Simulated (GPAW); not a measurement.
# Cost against accuracy in the optics of Cr2AsSe

Settings are changed, step by step, from a base run on Cr2AsSe.

Program: GPAW 26.7.0. Level of theory: DFT, revPBE, plane-wave PAW (GPAW data sets), scalar-relativistic, RPA, optical limit. Results are calculated unless marked as measured.

This is a report of a sequence of runs, with most program output left out.

## Step 1: Starting point

Symmetry: P-6m2, No. 187, hexagonal system. The conventional cell has a = 3.766 Å, b = 3.766 Å, c = 6.234 Å, α = 90.00°, β = 90.00°, γ = 120.00°. Nearest to Se lie 6 Cr at 2.70 Å. Nearest to As lie 6 Cr at 2.65 Å. Cr has 3 As at 2.65 Å and 3 Se at 2.70 Å nearest. Farther neighbours and most contacts between anions are not listed.

As a file:

```
Se As Cr
1.0
     3.76616    0.00000    0.00000
    -1.88308    3.26159    0.00000
     0.00000    0.00000    6.23445
Se As Cr
1 1 2
Direct
  0.33333 0.66667 0.00000
  0.66667 0.33333 0.50000
  0.00000 0.00000 0.25800
  0.00000 0.00000 0.74200
```

## Step 2: Ground state

First the ground state: is it a metal or has it a gap?

This step: DFT, revPBE, plane-wave PAW (GPAW data sets), scalar-relativistic, ground state (GPAW 26.7.0).

gs.py

```python
from ase import Atoms
from ase.dft.bandgap import bandgap
from gpaw import GPAW, PW, FermiDirac

atoms = Atoms(['Se', 'As', 'Cr', 'Cr'],
              cell=[[3.76615872, 0.00000000, 0.00000000],
                    [-1.88307936, 3.26158912, 0.00000000],
                    [0.00000000, 0.00000000, 6.23444500]],
              scaled_positions=[[0.33333333, 0.66666667, 0.00000000],
                                [0.66666667, 0.33333333, 0.50000000],
                                [0.00000000, 0.00000000, 0.25799700],
                                [0.00000000, 0.00000000, 0.74200300]],
              pbc=[True, True, True])
atoms.set_initial_magnetic_moments([0.0, 0.0, 3.0, 3.0])
atoms.calc = GPAW(mode=PW(450), xc='revPBE', kpts={'size': (7, 7, 4), 'gamma': True},
                  occupations=FermiDirac(0.05), maxiter=150, txt='gs.txt')
print('energy (eV)', atoms.get_potential_energy())
print('Fermi level (eV)', atoms.calc.get_fermi_level())
print('valence electrons', atoms.calc.get_number_of_electrons())
print('gap (eV)', bandgap(atoms.calc, output=None)[0])
print('direct gap (eV)', bandgap(atoms.calc, direct=True, output=None)[0])
print('moments', atoms.get_magnetic_moments().round(3).tolist())
atoms.calc.write('gs.gpw')
```

Run with:

```bash
> OMP_NUM_THREADS=1 python gs.py
```

It took 58 s on 1 thread of Arm Neoverse V2, shared host; peak memory 0.23 GiB.

Numbers from this step:

```
energy       : -26.71 eV
Fermi energy : 7.335 eV
electrons    : 23
site moments : -0.087, -0.192, 3.225, 3.225 μB
```

There are states at the Fermi level within the smearing, so the occupations stay smeared and the carriers get a Drude term.

## Step 3: Bands for the response

At the fixed density, many empty bands are solved on the mesh of the response, since the spectrum sums over them.

This step: DFT, revPBE, plane-wave PAW (GPAW data sets), scalar-relativistic, bands at fixed density (GPAW 26.7.0).

nscf.py

```python
from ase.dft.bandgap import bandgap
from gpaw import GPAW, FermiDirac

calc = GPAW('gs.gpw').fixed_density(kpts={'size': (10, 10, 6), 'gamma': True}, nbands=38, convergence={'bands': 32},
                                    occupations=FermiDirac(0.05), txt='nscf.txt')
print('gap (eV)', bandgap(calc, output=None)[0])
print('direct gap (eV)', bandgap(calc, direct=True, output=None)[0])
calc.write('full.gpw', mode='all')
```

Run with:

```bash
> OMP_NUM_THREADS=1 python nscf.py
```

Run time: 9.6 min. Hardware: 1 thread; peak memory 0.49 GiB.

## Step 4: Dielectric function, RPA

Transitions between filled and empty bands, summed over the zone, give the optical response, so mesh, band count and broadening shape it.

The induced potential is part of this response.

This step: DFT, revPBE, plane-wave PAW (GPAW data sets), scalar-relativistic, RPA, optical limit (GPAW 26.7.0).

df.py

```python
from gpaw.response.df import DielectricFunction

df = DielectricFunction('full.gpw', frequencies={'type': 'nonlinear', 'domega0': 0.03, 'omega2': 8},
                        ecut=50,
                        eta=0.1,
                        nbands=32,
                        rate=0.1,
                        txt='df.txt')
for direction in ['x', 'z']:
    df.get_dielectric_function(xc='RPA', direction=direction, filename=f'df_{direction}.csv')
```

Run with:

```bash
> OMP_NUM_THREADS=1 python df.py
```

Run time: 52 s. Hardware: 1 thread; peak memory 0.37 GiB.

Sum at mesh points, not converged in k. Im ε against photon energy; read off at these points:

| photon energy (eV) | E ∥ x | E ∥ z |
| --- | --- | --- |
| 0.50 | 39.6 | 80.4 |
| 1.00 | 20.3 | 21.3 |
| 1.50 | 13.8 | 9.62 |
| 2.00 | 11.8 | 8.05 |
| 2.50 | 11.1 | 7.75 |
| 3.00 | 7.73 | 7.62 |
| 3.50 | 9.05 | 10.9 |
| 3.81 | 9.86 | 10.2 |
| 4.00 | 8.95 | 9.15 |
| 4.50 | 9.13 | 8.91 |
| 5.00 | 7.30 | 7.26 |
| 5.50 | 6.24 | 5.87 |
| 6.00 | 4.53 | 5.29 |
| 6.50 | 4.59 | 4.28 |
| 7.00 | 4.03 | 4.03 |
| 7.50 | 4.46 | 4.35 |
| 8.00 | 4.12 | 4.13 |
| 8.50 | 3.44 | 3.36 |
| 9.00 | 3.23 | 2.59 |
| 9.50 | 2.96 | 2.30 |
| 10.00 | 2.90 | 2.33 |
| 10.50 | 2.55 | 2.27 |
| 11.00 | 2.56 | 2.33 |
| 11.50 | 2.43 | 2.51 |
| 12.00 | 2.55 | 2.35 |
| 12.50 | 2.72 | 2.62 |
| 12.92 | 3.47 | 3.11 |
| 13.00 | 3.39 | 2.94 |
| 13.50 | 2.43 | 2.31 |
| 14.00 | 2.60 | 2.75 |
| 14.50 | 3.80 | 3.10 |
| 14.68 | 4.19 | 3.41 |
| 15.00 | 3.37 | 3.45 |
| 15.50 | 3.80 | 3.63 |
| 16.00 | 4.13 | 3.26 |
| 16.50 | 2.43 | 2.84 |
| 17.00 | 1.25 | 1.67 |

## Step 5: Carrier damping, 0.4 eV

The Drude term's damping is changed.

Edit df.py of step 4 so:

```diff
@@ -6,5 +6,5 @@
                         nbands=32,
-                        rate=0.1,
+                        rate=0.4,
                         txt='df.txt')
-for direction in ['x', 'z']:
+for direction in ['x']:
     df.get_dielectric_function(xc='RPA', direction=direction, filename=f'df_{direction}.csv')
```

Run with:

```bash
> OMP_NUM_THREADS=1 python df.py
```

Wall time 51 s (1 thread); peak memory 0.37 GiB.

The runs together. Im ε against photon energy; read off at these points:

| photon energy (eV) | base run | carrier damping, 0.4 eV |
| --- | --- | --- |
| 0.50 | 39.6 | - |
| 1.00 | 20.3 | - |
| 1.50 | 13.8 | 14.4 |
| 2.00 | 11.8 | 12.2 |
| 2.50 | 11.1 | 11.2 |
| 3.00 | 7.73 | 7.83 |
| 3.50 | 9.05 | 9.11 |
| 3.81 | 9.86 | 9.91 |
| 4.00 | 8.95 | 8.99 |
| 4.50 | 9.13 | 9.16 |
| 5.00 | 7.30 | 7.32 |
| 5.50 | 6.24 | 6.25 |
| 6.00 | 4.53 | 4.54 |
| 6.50 | 4.59 | 4.60 |
| 7.00 | 4.03 | 4.04 |
| 7.50 | 4.46 | 4.46 |
| 8.00 | 4.12 | 4.13 |
| 8.50 | 3.44 | 3.44 |
| 9.00 | 3.23 | 3.24 |
| 9.50 | 2.96 | 2.96 |
| 10.00 | 2.90 | 2.91 |
| 10.50 | 2.55 | 2.55 |
| 11.00 | 2.56 | 2.56 |
| 11.50 | 2.43 | 2.43 |
| 12.00 | 2.55 | 2.56 |
| 12.50 | 2.72 | 2.72 |
| 12.92 | 3.47 | 3.47 |
| 13.00 | 3.39 | 3.39 |
| 13.50 | 2.43 | 2.43 |
| 14.00 | 2.60 | 2.60 |
| 14.50 | 3.80 | 3.80 |
| 14.68 | 4.19 | 4.19 |
| 15.00 | 3.37 | 3.38 |
| 15.50 | 3.80 | 3.80 |
| 16.00 | 4.13 | 4.13 |
| 16.50 | 2.43 | 2.43 |
| 17.00 | 1.25 | 1.25 |

## Step 6: Coarser mesh, 6×6×4

A change of the response mesh tests the sum over the zone.

This step: DFT, revPBE, plane-wave PAW (GPAW data sets), scalar-relativistic, bands at fixed density (GPAW 26.7.0).

Edit nscf.py of step 3 so:

```diff
@@ -3,3 +3,3 @@
 
-calc = GPAW('gs.gpw').fixed_density(kpts={'size': (10, 10, 6), 'gamma': True}, nbands=38, convergence={'bands': 32},
+calc = GPAW('gs.gpw').fixed_density(kpts={'size': (6, 6, 4), 'gamma': True}, nbands=38, convergence={'bands': 32},
                                     occupations=FermiDirac(0.05), txt='nscf.txt')
```

Run with:

```bash
> OMP_NUM_THREADS=1 python nscf.py
```

The job ended after 3.1 min (1 thread; peak memory 0.27 GiB).

## Step 7: Dielectric function on the coarser mesh, 6×6×4

The spectrum is a sum over the zone, so the mesh is the first thing to converge.

This step: DFT, revPBE, plane-wave PAW (GPAW data sets), scalar-relativistic, RPA, optical limit (GPAW 26.7.0).

Edit df.py of step 5 so:

```diff
@@ -6,3 +6,3 @@
                         nbands=32,
-                        rate=0.4,
+                        rate=0.1,
                         txt='df.txt')
```

Run with:

```bash
> OMP_NUM_THREADS=1 python df.py
```

The job ended after 18 s (1 thread; peak memory 0.34 GiB).

The sum runs over mesh points 0.32 Å⁻¹ apart with no interpolation, so peaks are partly noise of the mesh, and the Drude plasma energy, a sum over the Fermi surface, isn't converged.

The runs together. Im ε against photon energy; read off at these points:

| photon energy (eV) | base run | dielectric function on the coarser mesh, 6×6×4 |
| --- | --- | --- |
| 0.50 | 39.6 | 44.0 |
| 1.00 | 20.3 | 15.4 |
| 1.50 | 13.8 | 14.6 |
| 2.00 | 11.8 | 16.3 |
| 2.50 | 11.1 | 11.0 |
| 3.00 | 7.73 | 8.53 |
| 3.50 | 9.05 | 9.63 |
| 3.81 | 9.86 | 9.72 |
| 4.00 | 8.95 | 9.04 |
| 4.50 | 9.13 | 9.41 |
| 5.00 | 7.30 | 7.73 |
| 5.50 | 6.24 | 5.19 |
| 6.00 | 4.53 | 5.18 |
| 6.50 | 4.59 | 3.60 |
| 7.00 | 4.03 | 4.54 |
| 7.50 | 4.46 | 5.28 |
| 8.00 | 4.12 | 4.12 |
| 8.50 | 3.44 | 2.73 |
| 9.00 | 3.23 | 2.65 |
| 9.50 | 2.96 | 2.98 |
| 10.00 | 2.90 | 2.94 |
| 10.50 | 2.55 | 3.01 |
| 11.00 | 2.56 | 2.95 |
| 11.50 | 2.43 | 2.61 |
| 12.00 | 2.55 | 2.48 |
| 12.50 | 2.72 | 2.51 |
| 12.92 | 3.47 | 2.97 |
| 13.00 | 3.39 | 3.14 |
| 13.50 | 2.43 | 2.11 |
| 14.00 | 2.60 | 2.63 |
| 14.50 | 3.80 | 3.70 |
| 14.68 | 4.19 | 3.69 |
| 15.00 | 3.37 | 3.56 |
| 15.50 | 3.80 | 4.24 |
| 16.00 | 4.13 | 3.59 |
| 16.50 | 2.43 | 2.73 |
| 17.00 | 1.25 | 1.27 |

## Step 8: Outcome

**Reading.** The carriers' damping of 0.1 eV is typed, not computed; it shapes the response at the lowest energies. The magnetic state comes from one start and need not be the lowest. The curves end at 17 eV, about where the summed bands run out. In this version of GPAW the matrix elements of the optical limit are incomplete, which can lower ε − 1 by up to a tenth where first-row anions or d states rule, and shift it by more in d metals. GPAW's carrier term has the form −ωp²/(ω + i·rate)², which damps like twice the rate and fails at low energy, so the curves leave the lowest energies out. In the base run the sum runs over mesh points 0.19 Å⁻¹ apart with no interpolation, so peaks are partly noise of the mesh, and the Drude plasma energy, a sum over the Fermi surface, isn't converged.

[Machine, clock and banner lines and Python warnings are left out of the logs.]

[Logs are printed without paths, hosts, clocks, repeated set-up lines and the standing remarks that a program may print on its own settings, such as how far it seeks lower states.]

[Hosts, paths, dates, database ids (printed as entryN), source tags and the programs' standing remarks are cut or masked in the printed files.]
